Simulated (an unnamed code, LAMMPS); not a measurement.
# Relaxing free surface of ionic liquid ethylammonium TFSI- with water, from a frame at 300 K (165 atoms)

Wanted: the relaxed structure of free surface of ionic liquid ethylammonium TFSI- with water, from a frame at 300 K (165 atoms) and its electronic structure.

Main program and level: unnamed code; Kohn-Sham DFT, RPBE+D3(BJ), PAW (set soft_2), plane waves.

**1. The starting structure**

The cell holds 165 atoms: 12 N, 12 S, 27 O, 24 C, 36 F and 54 H. Its edges and angles: a = 12.429 Å, b = 12.429 Å, c = 23.606 Å, α = 90.0°, β = 90.0°, γ = 90.0°. 6 ethylammonium, 6 TFSI-, 3 H2O placed at random, at 1.59 g/cm³, as a film with 10 Å of vacuum; overlaps pushed apart, then 10 ps at 340 K with MMFF94 bonds, angles, torsions, charges and radii (Halgren, J. Comput. Chem. 17, 490 (1996)) in harmonic and 12-6 forms; SPC/E water (Berendsen, Grigera and Straatsma, J. Phys. Chem. 91, 6269 (1987)); charges of ions scaled by 0.8. Snapshot after 30 ps at 300 K and fixed volume. Vacuum lies along c.

What the set-up can't give: The network of contacts between molecules at the start is that of the classical potential that made the cell. Only the Γ point is sampled, in a cell whose shortest periodic width is 12 Å.

**2. How the cell was made**

A classical potential makes the cell.

This step: classical MD, MMFF94 bonds, angles, torsions, charges and radii (Halgren, J. Comput. Chem. 17, 490 (1996)) in harmonic and 12-6 forms; SPC/E water (Berendsen, Grigera and Straatsma, J. Phys. Chem. 91, 6269 (1987)); charges of ions scaled by 0.8 (LAMMPS 22 Jul 2025 - Update 4).

in.lmp reads:

```
# free surface of ionic liquid ethylammonium TFSI- with water
units real
atom_style full
boundary p p p
bond_style harmonic
angle_style harmonic
dihedral_style opls
improper_style harmonic
special_bonds lj 0 0 0.5 coul 0 0 0.75
read_data data.lmp
neigh_modify delay 0 every 1 check yes one 4000
comm_modify cutoff 12.0
timestep 0.5
thermo_style custom step time temp pe press density
thermo_modify norm yes
# push overlapping molecules apart
pair_style soft 2.6
pair_coeff * * 0.0
variable a equal ramp(1,60)
fix ad all adapt 1 pair soft a * * v_a
velocity all create 340 586374 mom yes dist gaussian
fix lim all nve/limit 0.03
fix lan all langevin 340 340 50 586375 zero yes
thermo 1000
run 3000 post no
unfix ad
pair_style lj/cut/coul/long 9.0
pair_modify mix arithmetic
pair_coeff 1 1 0.0721 3.5530   # N
pair_coeff 2 2 0.2681 3.4180   # S
pair_coeff 3 3 0.0763 3.0960   # O
pair_coeff 4 4 0.0678 3.3680   # C
pair_coeff 5 5 0.0801 2.5590   # F
pair_coeff 6 6 0.0721 3.3270   # N
# [... 23 lines left out ...]
compute msd all msd com yes
thermo 7500
fix md all nvt temp 300 300 100
run 30000 post no
print "== T300: mean square displacement over the hold $(c_msd[4]:%.2f) A^2"
unfix md
uncompute msd
write_dump all custom T300.dump id type xs ys zs modify sort id
```

Launch:

```sh
> lmp -in in.lmp -log none -nocite
```

Numbers of over 12 decimals in the logs are rounded to 6 here.

The log of the run:

```text
LAMMPS (22 Jul 2025 - Update 4)
Reading data file ...
  orthogonal box = (0 0 0) to (12.42918 12.42918 23.60637)
  165 atoms
  orthogonal box = (0 0 0) to (12.42918 12.42918 23.60637)
  150 bonds
  261 angles
  252 dihedrals
   Step          Time           Temp          PotEng         Press         Density
         0   0              340            0.75570638    -9273.5449      0.91587597
      1000   500            377.379        1.3219392      8444.4694      0.91587597
      2000   1000           329.35476      1.2025092      8202.1759      0.91587597
      3000   1500           341.14125      1.1854154      2556.9711      0.91587597
PPPM initialization ...
  G vector (1/distance) = 0.29474845
  grid = 8 8 12
  estimated relative force accuracy = 3.4583672e-05
   Step          Time           Temp          PotEng         Press         Density
[... 16 lines left out ...]
   Step          Time           Temp          PotEng         Press         Density
      2000   1000           329.95869      2.0610501     -2172.3823      0.91587597
[... 5 lines left out ...]
   Step          Time           Temp          PotEng         Press         Density
[... 4 lines left out ...]
WARNING: Bond/angle/dihedral extent > half of periodic box length
WARNING: Bond/angle/dihedral extent > half of periodic box length
   Step          Time           Temp          PotEng         Press         Density
[... 2 lines left out ...]
     30000   29000          311.36332      1.7854583     -4717.3828      0.91587597
     37500   36500          325.71413      1.7167852      4036.1199      0.91587597
     45000   44000          302.1915       1.8367692     -1099.6236      0.91587597
     47000   46000          298.84987      1.6554435      582.10951      0.91587597
== T300: mean square displacement over the hold 12.07 A^2
```

The input also reads data.lmp (atoms, bonds and types; not printed here).

**3. Single point at the start**

A single point comes first, to see the forces before anything moves.

input.yaml reads:

```yaml
crystal:
  lattice:
    - [12.42918, 0.0, 0.0]
    - [0.0, 12.42918, 0.0]
    - [0.0, 0.0, 23.60637]
  atoms:
    - { symbol: "N", position: [0.38245, 0.13965, 0.66508] }
    - { symbol: S, position: [0.378, 0.12729, 0.60074] }
    - { symbol: O, position: [0.28568, 0.06606, 0.58099] }
    - { symbol: O, position: [0.39674, 0.21575, 0.56352] }
    - { symbol: C, position: [0.49414, 0.03678, 0.58592] }
    - { symbol: F, position: [0.56763, 0.0794, 0.55127] }
    - { symbol: F, position: [0.54617, 0.00153, 0.63281] }
    - { symbol: F, position: [0.46194, 0.94521, 0.558] }
    - { symbol: S, position: [0.48373, 0.20652, 0.68425] }
    - { symbol: O, position: [0.51532, 0.18569, 0.74259] }
    - { symbol: O, position: [0.5763, 0.20721, 0.64833] }
    - { symbol: C, position: [0.42785, 0.3452, 0.68492] }
    - { symbol: F, position: [0.48982, 0.41345, 0.64911] }
    - { symbol: F, position: [0.42566, 0.38761, 0.73824] }
    - { symbol: F, position: [0.32873, 0.34838, 0.66431] }
    - { symbol: "N", position: [0.09519, 0.63226, 0.3133] }
    - { symbol: S, position: [0.07462, 0.69841, 0.25995] }
    - { symbol: O, position: [0.96087, 0.70946, 0.24188] }
    - { symbol: O, position: [0.13224, 0.79844, 0.25412] }
    - { symbol: C, position: [0.13192, 0.60439, 0.2066] }
    - { symbol: F, position: [0.13136, 0.50804, 0.23041] }
    - { symbol: F, position: [0.06768, 0.59438, 0.15963] }
    - { symbol: F, position: [0.23788, 0.62768, 0.19189] }
    - { symbol: S, position: [0.04799, 0.68852, 0.36771] }
    - { symbol: O, position: [0.06324, 0.63552, 0.42132] }
    - { symbol: O, position: [0.0663, 0.80489, 0.36974] }
    - { symbol: C, position: [0.90542, 0.66581, 0.35196] }
    - { symbol: F, position: [0.88597, 0.58172, 0.31763] }
    - { symbol: F, position: [0.85198, 0.75499, 0.33079] }
    - { symbol: F, position: [0.85598, 0.64191, 0.40215] }
    - { symbol: "N", position: [0.80862, 0.29552, 0.63946] }
    - { symbol: S, position: [0.85446, 0.23383, 0.68937] }
    [... 127 atom lines left out ...]
    - { symbol: O, position: [0.43961, 0.56118, 0.53702] }
    - { symbol: H, position: [0.51475, 0.56454, 0.55205] }
    - { symbol: H, position: [0.41782, 0.63386, 0.52292] }
    - { symbol: O, position: [0.16084, 0.28293, 0.74801] }
    - { symbol: H, position: [0.08466, 0.29106, 0.73507] }
    - { symbol: H, position: [0.16859, 0.31376, 0.78693] }
kpoints:
  mp_grid: { grid: [1, 1, 1] }
hamiltonian:
  xc: rpbe
  dispersion: d3bj
scf:
  occupations: { method: fixed }
output:
  forces: true
  populations: true
  dos:
    method: { smearing: { sigma: 0.1 } }
    de: 0.1
    projected: { site_lists: { C: [C], F: [F], H: [H], "N": ["N"], O: [O] } }
  eigenvalues: true
```

Launch:

```sh
> dft run input.yaml --threads 4 --pin off --max-ram 8192MiB --backend cpu --events-out ev --progress --plain --runs-dir out
```

The log of the run:

```text
Engine: dft, x86_64-unknown-linux-gnu
Pseudopotentials: kind: paw
Pseudopotential: N, paw, valence charge 5, recommended cutoff 420 eV (normal), N.paw
Pseudopotential: S, paw, valence charge 6, recommended cutoff 420 eV (normal), S.paw
Pseudopotential: O, paw, valence charge 6, recommended cutoff 420 eV (normal), O.paw
Pseudopotential: C, paw, valence charge 4, recommended cutoff 420 eV (normal), C.paw
Pseudopotential: F, paw, valence charge 7, recommended cutoff 420 eV (normal), F.paw
Pseudopotential: H, paw, valence charge 1, recommended cutoff 420 eV (normal), H.paw
[... 5 lines on functional and potentials left out ...]
Crystal: 165 atoms, lattice volume = 3646.819 Å³
Basis set: ecut = 420 eV, 71279 PW (Γ), exchange–correlation on 180×180×320 points (8 copies of the dense FFT grid, shifted against one another)
Bands: 513, of which v1, the nominal top of the filled ones, is band 348 counted from 1 (347 counted from 0)
Symmetry: 1 space group operations
Space group: P1 (ITA 1), of the structure as read, at distance tolerance 1.5e-4 Å
k-points: 1
[... 18 lines on functional and potentials left out ...]
Initial density: superposition of atomic densities (neutral atoms: chi_scale 0, normalization atom), corrected by the library's trained network
Initial wavefunctions: pseudopotential atomic-orbital guess
Functional: x = rpbe, c = pbe(β = 0.066725)
SCF iter   1: F=—  HF=-66945.205890 eV  |F-HF|=—  |Δ(HF+E_count)|=         —  Δρ=5.45e-3  dr2=1.02e0  ethr=1.77e-3  ⟨swp⟩=5.0  Hψ=1992  notcnv=0  defer=161
preconditioner: auto → Resta (q_TF=auto, 2.070 Å⁻¹)  ε∞=2.0  [insulator: Δε(μ)=5.249 eV  Ē_g=15.343 eV  n_scr=518 (ndim 8)  ℏωp=15.4 eV  f_vac=0.559  ε∞_Penn≈2.0  vacuum switching on, ρ_ref=1.7e-2 e/Å³]
SCF iter   2: F=—  HF=-66944.869558 eV  |F-HF|=—  |Δ(HF+E_count)|=   3.36e-1  Δρ=2.69e-3  dr2=1.76e-1  ethr=1.47e-4  ⟨swp⟩=2.0  Hψ=874  notcnv=0  defer=163
SCF iter   3: F=—  HF=-66944.879737 eV  |F-HF|=—  |Δ(HF+E_count)|=   1.02e-2  Δρ=1.17e-3  dr2=3.92e-2  ethr=2.53e-5  ⟨swp⟩=3.0  Hψ=654  notcnv=0  defer=163
SCF iter   4: F=—  HF=-66944.886796 eV  |F-HF|=—  |Δ(HF+E_count)|=   7.06e-3  Δρ=4.35e-4  dr2=6.19e-3  ethr=5.64e-6  ⟨swp⟩=4.0  Hψ=667  notcnv=0  defer=163
SCF iter   5: F=—  HF=-66944.885889 eV  |F-HF|=—  |Δ(HF+E_count)|=   9.07e-4  Δρ=1.73e-4  dr2=7.34e-4  ethr=8.90e-7  ⟨swp⟩=2.0  Hψ=902  notcnv=0  defer=163
SCF iter   6: F=—  HF=-66944.885868 eV  |F-HF|=—  |Δ(HF+E_count)|=   2.11e-5  Δρ=5.42e-5  dr2=7.55e-5  ethr=1.05e-7  ⟨swp⟩=2.0  Hψ=660  notcnv=0  defer=163
SCF iter   7: F=—  HF=-66944.889380 eV  |F-HF|=—  |Δ(HF+E_count)|=   3.51e-3  Δρ=2.01e-5  dr2=1.03e-5  ethr=1.08e-8  ⟨swp⟩=2.0  Hψ=694  notcnv=0  defer=163
SCF iter   8: F=—  HF=-66944.889384 eV  |F-HF|=—  |Δ(HF+E_count)|=   4.81e-6  Δρ=9.02e-6  dr2=2.28e-6  ethr=1.47e-9  ⟨swp⟩=2.0  Hψ=664  notcnv=0  defer=163
SCF iter   9: F=—  HF=-66944.889385 eV  |F-HF|=—  |Δ(HF+E_count)|=   5.80e-7  Δρ=2.26e-6  dr2=1.19e-7  ethr=3.28e-10  ⟨swp⟩=2.0  Hψ=658  notcnv=0  defer=163
SCF iter  10: F=-66944.889385 eV  HF=-66944.889385 eV  |F-HF|=6.43e-9  |Δ(HF+E_count)|=   1.71e-7  Δρ=1.16e-6  dr2=3.74e-8  ethr=1.44e-11  ⟨swp⟩=26.0  Hψ=4048  notcnv=0
SCF 1 converged in 10 iterations: F = -66944.889385 eV  dr2 = 3.74e-8
  greatest PAW one-centre occupation: 0.938 electrons in one spin orbital (limit 2), on the F atom at site 35 (counted from 0), in its partial waves of l = 0
SCF converged after 10 iterations
Free energy (F): -66944.889385 eV
Harris-Foulkes:  -66944.889385 eV  (|F-HF|=6.43e-9)
Internal energy: -66944.889385 eV  (E = F + TS)
E sigma→0 (E₀):  -66944.889385 eV
Fermi energy:    -2.653812 eV
--- Per-component energies (eV) ---
  E_band       = -8373.936091
  E_kinetic    = 18116.627544
  E_local      = -277794.827616  (includes V_loc(G=0)·N_el)
  E_nonlocal   = 5443.790739
  E_hartree    = 129951.345246
  E_xc         = -8427.208267
  E_vxc        = -10254.942449  (∫ρ·V_xc dr)
  E_paw        = -22812.015453  (= ΣΔE_a)
  E_vpaw       = -3787.349007  (= ΣTr[D̂ρ^β])
  E_aug_tail   = 0.068002  (compensation charges beyond the density's cutoff)
  E_ewald      = 88607.883914
  E_disp       = -28.154178  (pairwise vdW)
  E_core_change = -2.399314  (= ΣΔE_core)
  E_smearing   = -0.000000  (= −TS)
  E_closure    = 0.000000  (closes the sum)
  Σ components = -66944.889385   (vs F -66944.889385, Δ=0.00e0)
--- Forces (eV/Å), atoms counted from 1 ---
  atom   1  N     -0.64482529    -0.14846781     1.47767008
  atom   2  S     -0.95006118    -2.61015228    -2.36833987
  atom   3  O     -0.43789816    -0.50574601     1.64257885
  atom   4  O      1.11065436     2.20633118    -0.72471347
  atom   5  C      0.73594210    -1.85643828    -0.63149921
  atom   6  F      0.45610097     0.88260327    -0.30463171
  atom   7  F     -0.28627324     0.21493906    -0.11846278
  atom   8  F     -0.61317724     0.21619591     0.41797546
  atom   9  S      1.43648623     1.20481540     2.02119713
  atom  10  O     -1.47957962    -0.53430989     0.70678467
  atom  11  O      0.48713477     0.13506041    -1.68361801
  atom  12  C      0.45122930     2.36410581    -0.42348116
  atom  13  F     -0.61334386    -1.19014039     1.31375653
  atom  14  F      0.33536831    -0.35665071    -0.74590014
[...]
atom 164  H      1.09272233     0.05568730     0.80799776
  atom 165  H     -0.49653790    -0.46010654    -1.37028630
  max |Σ_I F_I| component: 8.66e-5 eV/Å
--- Band table (eV) ---
  k-point 0: bands = ["-30.3508", "-30.3370", "-30.0639", "-29.8753", [... 497 levels ...], "7.1560", "7.1736", "7.1978", "7.2138", "7.2442", "7.2651", "7.2823", "7.2914", "7.3050", "7.3285", "7.3479", "7.3802"]
--- Löwdin populations: 165 sites ---
  site symbol       q [e]
     0      N      5.8441
     1      S      3.7683
     2      O      6.7260
[...]
164      H      0.5958
  spilling = 0.015822 (of n_electrons = 696.000000)
```

Run time: 63 s. Hardware: 4 threads of Intel Xeon Platinum 8259CL at 2.50GHz (Skylake/Cascade Lake), shared host; peak memory 5.1 GiB; 3.8 min of CPU time.

The run gave:

| Item | Value |
| --- | --- |
| free energy | -66944.8894 eV |
| free energy per atom | -405.7266 eV/atom |
| SCF cycles | 10 |
| r.m.s. force component | 1.006 eV/Å |
| longest force | 4.75 eV/Å |
| Fermi energy | -2.654 eV |
| gap (highest filled to lowest empty level) | 4.553 eV |
| spilling of the projection | 0.01582 |

The r.m.s. force component of 1.0 eV/Å sets the starting point.

Neighbours are counted within 1.21 Å (H-O), 1.34 Å (H-C), 1.27 Å (H-N), 1.62 Å (F-C), 1.88 Å (O-S), 1.85 Å (C-C), 1.79 Å (C-N), 2.21 Å (C-S), 2.02 Å (N-S).

Length of the force by element and coordination:

```tsv
element	coordination	atoms	mean length of the force (eV/Å)	spread	least	most
C	all	24	2.42	1.01	0.533	4.31
F	all	36	0.984	0.406	0.275	1.88
H	all	54	1.06	0.623	0.234	2.88
N	all	12	1.98	0.890	0.780	3.73
N	2	6	1.62	0.603	0.966	2.80
N	4	6	2.33	0.984	0.780	3.73
O	all	27	1.16	0.653	0.165	2.57
O	1	24	1.22	0.660	0.165	2.57
O	2	3	0.658	0.247	0.369	0.972
S	all	12	2.87	0.910	1.75	4.75
```

[end of part 1 of 2]

[Logs are printed without paths, hosts, clocks, repeated set-up lines and the standing remarks that a program may print on its own settings, such as how far it seeks lower states.]

[Hosts, paths, dates, database ids (printed as entryN), source tags and the programs' standing remarks are cut or masked in the printed files.]

[The MMFF94 radii named for the starting cell were scaled by 0.96; in molecules described by MMFF94, hydrogen bound to N, O or S took a small fixed 12-6 site in their place.]
